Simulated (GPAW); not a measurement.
# Local fields in the dielectric function of NbInO4 (P2/c), part 2 of 2

What do local fields and a kernel do to the response of NbInO4 (P2/c)?

GPAW 26.7.0; LDA and many-body steps on it, plane waves.

So far. Step 4 (ALDA response): The static value is 5.06. Step 5 (RPA response, local-field cutoff (6×4×6 mesh, 190 …): The static value is 5.15.

### Step 7. RPA response, scissors (6×4×6 mesh, 190 bands, screening to 50 eV, broadening 0.2 eV)

Level of this step: linear response, RPA, on LDA, plane waves, PAW (GPAW).

run.py

```python
import json
import numpy as np
from gpaw.mpi import world
from gpaw.response.df import DielectricFunction

df = DielectricFunction('full.gpw',
    ecut=50,
    nbands=190,
    eta=0.2,
    frequencies={'type': 'nonlinear', 'domega0': 0.05, 'omega2': 10.0},
    intraband=False,
    eshift=0.5,
    txt='df.txt')
res = {'optical': {}, 'eels': []}
for d in 'xyz':
    y0, y = df.get_dielectric_function(direction=d, xc='RPA', filename=None)
    res['optical'][d] = [y0.real, y0.imag, y.real, y.imag]
res['w'] = df.get_frequencies()
for q_c in []:
    res['eels'].append(df.get_eels_spectrum(q_c=q_c, xc='RPA', filename=None))

if world.rank == 0:
    with open('result.json', 'w') as f:
        json.dump(res, f, default=lambda x: x.tolist())
```

On the command line:

```console
> mpirun -n 4 gpaw python run.py
```

Numbers of over 12 decimals in the logs are rounded to 6 here.

What it wrote:

```text
Using integrator: PointIntegrator
NonLinearFrequencyDescriptor(from 0.000 to 107.066 eV, 395 points)
Nonperiodic BCs:  [False False False]
Using integrator: PointIntegrator
NonLinearFrequencyDescriptor(from 0.000 to 107.066 eV, 395 points)
Nonperiodic BCs:  [False False False]

Calculating chi0 body with:
    Ground state adapter containing:
    Number of spins: 1
    Number of kpoints: 144
    Number of irreducible kpoints: 76
    Number of completely occupied states: 50
    Number of partially occupied states: 50
    Occupied states memory: 22.430419921875 M / cpu

[...]
Number of spins: 1
    Number of kpoints: 144
    Number of irreducible kpoints: 76
    Number of completely occupied states: 50
    Number of partially occupied states: 50
    Occupied states memory: 22.430419921875 M / cpu

    Linear response parametrization:
    Number of frequency points: 395
    Planewave cutoff: 50.0
    Number of bands: 190
    Number of planewaves: 119
    Broadening (eta): 0.2
Integrating chi0 head and wings.

Symmetries of q_c:
    Direct symmetries (Uq -> q): 2
    Indirect symmetries (TUq -> q): 0
In total 2 allowed symmetries.

  [... matrices ...]
76 groups of equivalent kpoints. 47.222222% reduction.

Integral kind: spectral function wings
```

Elapsed: 93 s, on 4 MPI ranks of AMD EPYC 9R14 (Zen 4), shared host; peak memory 2.8 GiB; 6.2 min of CPU time.

Numbers from this step:

```yaml
eps_at_zero_frequency: 4.735
the_same_without_local_fields: 5.115
```

The static value is 4.74.

RPA, broadening 0.2 eV. ε₂ against photon energy; read off at these points:

| photon energy (eV) | xx, no local fields | xx, local fields | yy, no local fields | yy, local fields | zz, no local fields | zz, local fields |
| --- | --- | --- | --- | --- | --- | --- |
| 0.0 | 0 | 0 | 0 | 0 | 0 | 0 |
| 1.0 | 0.0408 | 0.0317 | 0.0325 | 0.0278 | 0.0361 | 0.0333 |
| 2.0 | 0.103 | 0.0784 | 0.0802 | 0.0677 | 0.0892 | 0.0821 |
| 3.0 | 0.256 | 0.189 | 0.191 | 0.157 | 0.214 | 0.196 |
| 4.0 | 1.59 | 1.18 | 1.03 | 0.795 | 1.25 | 1.17 |
| 5.0 | 8.11 | 4.61 | 5.71 | 4.25 | 5.35 | 4.78 |
| 5.2 | 8.13 | 5.22 | 5.93 | 4.49 | 5.97 | 5.19 |
| 5.4 | 7.39 | 5.53 | 5.64 | 4.40 | 6.49 | 5.45 |
| 6.0 | 5.47 | 5.15 | 5.03 | 4.42 | 6.83 | 5.73 |
| 6.4 | 4.70 | 4.90 | 4.87 | 4.69 | 5.61 | 5.23 |
| 7.0 | 3.78 | 4.39 | 4.29 | 4.37 | 4.45 | 4.99 |
| 8.0 | 3.46 | 3.57 | 3.39 | 3.53 | 4.12 | 4.18 |
| 9.0 | 3.79 | 3.61 | 4.11 | 4.25 | 4.65 | 4.55 |
| 10.0 | 4.14 | 3.60 | 4.30 | 3.99 | 3.86 | 3.87 |
| 10.2 | 4.17 | 3.77 | 4.15 | 4.04 | 3.64 | 3.65 |
| 11.0 | 3.24 | 3.89 | 3.16 | 3.36 | 3.05 | 3.01 |
| 12.0 | 2.06 | 2.32 | 2.42 | 2.40 | 2.22 | 2.14 |
| 13.0 | 1.89 | 1.89 | 1.97 | 1.82 | 1.86 | 1.74 |
| 14.0 | 1.97 | 1.71 | 1.84 | 1.64 | 1.74 | 1.54 |
| 15.0 | 2.07 | 1.72 | 1.81 | 1.60 | 1.90 | 1.60 |
| 16.0 | 1.81 | 1.58 | 2.03 | 1.73 | 1.91 | 1.66 |
| 17.0 | 1.49 | 1.31 | 1.55 | 1.36 | 1.59 | 1.41 |
| 18.0 | 1.28 | 1.12 | 1.29 | 1.15 | 1.36 | 1.23 |
| 19.0 | 1.18 | 0.989 | 1.28 | 1.15 | 1.27 | 1.14 |
| 20.0 | 1.29 | 1.06 | 1.35 | 1.14 | 1.36 | 1.12 |
| 21.0 | 1.40 | 1.03 | 1.36 | 1.11 | 1.28 | 1.15 |
| 22.0 | 1.02 | 0.940 | 1.07 | 0.958 | 1.01 | 0.989 |
| 23.0 | 0.893 | 0.828 | 0.994 | 0.879 | 0.877 | 0.843 |
| 24.0 | 0.830 | 0.768 | 0.842 | 0.812 | 0.856 | 0.828 |
| 25.0 | 0.667 | 0.614 | 0.698 | 0.681 | 0.685 | 0.681 |
| 26.0 | 0.641 | 0.611 | 0.616 | 0.599 | 0.594 | 0.579 |
| 27.0 | 0.571 | 0.558 | 0.543 | 0.523 | 0.507 | 0.497 |
| 28.0 | 0.547 | 0.513 | 0.477 | 0.453 | 0.450 | 0.428 |
| 29.0 | 0.507 | 0.486 | 0.449 | 0.409 | 0.423 | 0.409 |
| 30.0 | 0.428 | 0.419 | 0.412 | 0.378 | 0.415 | 0.389 |
| 31.0 | 0.404 | 0.379 | 0.404 | 0.357 | 0.416 | 0.376 |
| 32.0 | 0.387 | 0.352 | 0.398 | 0.339 | 0.402 | 0.349 |
| 33.0 | 0.379 | 0.313 | 0.420 | 0.325 | 0.394 | 0.327 |
| 34.0 | 0.504 | 0.321 | 0.629 | 0.326 | 0.567 | 0.333 |
| 35.0 | 1.24 | 0.346 | 1.45 | 0.369 | 1.39 | 0.352 |
| 35.4 | 1.44 | 0.353 | 1.5 | 0.373 | 1.44 | 0.364 |
| 36.0 | 0.960 | 0.354 | 0.944 | 0.387 | 0.778 | 0.408 |
| 37.0 | 0.513 | 0.482 | 0.520 | 0.552 | 0.494 | 0.566 |
| 38.0 | 0.520 | 0.420 | 0.504 | 0.511 | 0.556 | 0.465 |
| 39.0 | 0.652 | 0.444 | 0.553 | 0.445 | 0.598 | 0.477 |

### Step 8. RPA response, q off the mesh (6×4×6 mesh, 190 bands, screening to 30 eV, broadening 0.2 eV)

run.py: that of step 7 with these lines changed.

```diff
@@ -6,3 +6,3 @@
 df = DielectricFunction('full.gpw',
-    ecut=50,
+    ecut=30,
     nbands=190,
@@ -11,3 +11,2 @@
     intraband=False,
-    eshift=0.5,
     txt='df.txt')
@@ -18,3 +17,3 @@
 res['w'] = df.get_frequencies()
-for q_c in []:
+for q_c in [[0.137, 0, 0]]:
     res['eels'].append(df.get_eels_spectrum(q_c=q_c, xc='RPA', filename=None))
```

On the command line:

```console
> mpirun -n 4 gpaw python run.py
```

What it wrote:

```text
Using integrator: PointIntegrator
NonLinearFrequencyDescriptor(from 0.000 to 107.066 eV, 395 points)
Nonperiodic BCs:  [False False False]
Using integrator: PointIntegrator
NonLinearFrequencyDescriptor(from 0.000 to 107.066 eV, 395 points)
Nonperiodic BCs:  [False False False]

Calculating chi0 body with:
    Ground state adapter containing:
    Number of spins: 1
    Number of kpoints: 144
    Number of irreducible kpoints: 76
    Number of completely occupied states: 50
    Number of partially occupied states: 50
    Occupied states memory: 22.430419921875 M / cpu

[...]
Number of frequency points: 395
    Planewave cutoff: 30.0
    Number of bands: 190
    Number of planewaves: 55
    Broadening (eta): 0.2
    comm.size: 4
    kncomm.size: 4
    blockcomm.size: 1

    Memory estimate of potentially large arrays:
        chi0_wGG: 18.232346 M / cpu
Integrating chi0 body.

Symmetries of q_c:
    Direct symmetries (Uq -> q): 1
    Indirect symmetries (TUq -> q): 0
In total 1 allowed symmetries.

  [... matrices ...]
144 groups of equivalent kpoints. 0.0% reduction.

Integral kind: spectral function

--- the script ended with ---
ValueError: Requested k-point is not on the grid. Please check that your q-points of interest are commensurate with the k-point grid.
```

Elapsed: 94 s, on 4 MPI ranks; peak memory 2.4 GiB.

The run stopped with an error after 94 s.

The program's words: ValueError: Requested k-point is not on the grid. Please check that your q-points of interest are commensurate with the k-point grid.

The fault put into this input: q off the mesh.

### Step 9. The runs together

Times are wall times on 4 MPI ranks of AMD EPYC 9R14 (Zen 4), shared host, good to a factor of about two.

| run | ε(0) | without local fields | time |
| --- | --- | --- | --- |
| RPA response | 4.99 | 5.41 | 5.1 min |
| ALDA response | 5.06 | 5.41 | 2.8 min |
| RPA response, local-field cutoff (6×4×6 mesh, 190 bands, screening to 15 eV, broadening 0.2 eV) | 5.15 | 5.41 | 2.4 min |
| RPA response, fewer bands (6×4×6 mesh, 52 bands, screening to 50 eV, broadening 0.2 eV) | 2.11 | 2.17 | 12 s |
| RPA response, scissors (6×4×6 mesh, 190 bands, screening to 50 eV, broadening 0.2 eV) | 4.74 | 5.12 | 93 s |

### Step 10. Outcome

| Quantity | Value |
| --- | --- |
| RPA response | ε(0) 4.99 |
| ALDA response | ε(0) 5.06 |
| RPA response, local-field cutoff (6×4×6 mesh, 190 bands, screening to 15 eV, broadening 0.2 eV) | ε(0) 5.15 |
| RPA response, fewer bands (6×4×6 mesh, 52 bands, screening to 50 eV, broadening 0.2 eV) | ε(0) 2.11 |
| RPA response, scissors (6×4×6 mesh, 190 bands, screening to 50 eV, broadening 0.2 eV) | ε(0) 4.74 |

In the optical limit the electronic ε(0) is 4.99, against 5.41 without local fields. ALDA response: ε(0) = 5.06. RPA response, local-field cutoff (6×4×6 mesh, 190 bands, screening to 15 eV, broadening 0.2 eV): ε(0) = 5.15. RPA response, fewer bands (6×4×6 mesh, 52 bands, screening to 50 eV, broadening 0.2 eV): ε(0) = 2.11. RPA response, scissors (6×4×6 mesh, 190 bands, screening to 50 eV, broadening 0.2 eV): ε(0) = 4.74. ε(0) converges slowly with a Γ-centred mesh, and this one is not shown settled. Unless a shift is named, the levels are those of the density functional, and only a kernel with a long-range part can bind an exciton.

[Paths, hosts, dates, memory and timing lines, banners, echoed tables and standing remarks are left out of the program output.]

[Logs are printed without paths, hosts, clocks, repeated set-up lines and the standing remarks that a program may print on its own settings, such as how far it seeks lower states.]

[Runs of the session that timed out or met a known fault of the program may be left out.]

[Hosts, paths, dates, database ids (printed as entryN), source tags and the programs' standing remarks are cut or masked in the printed files.]
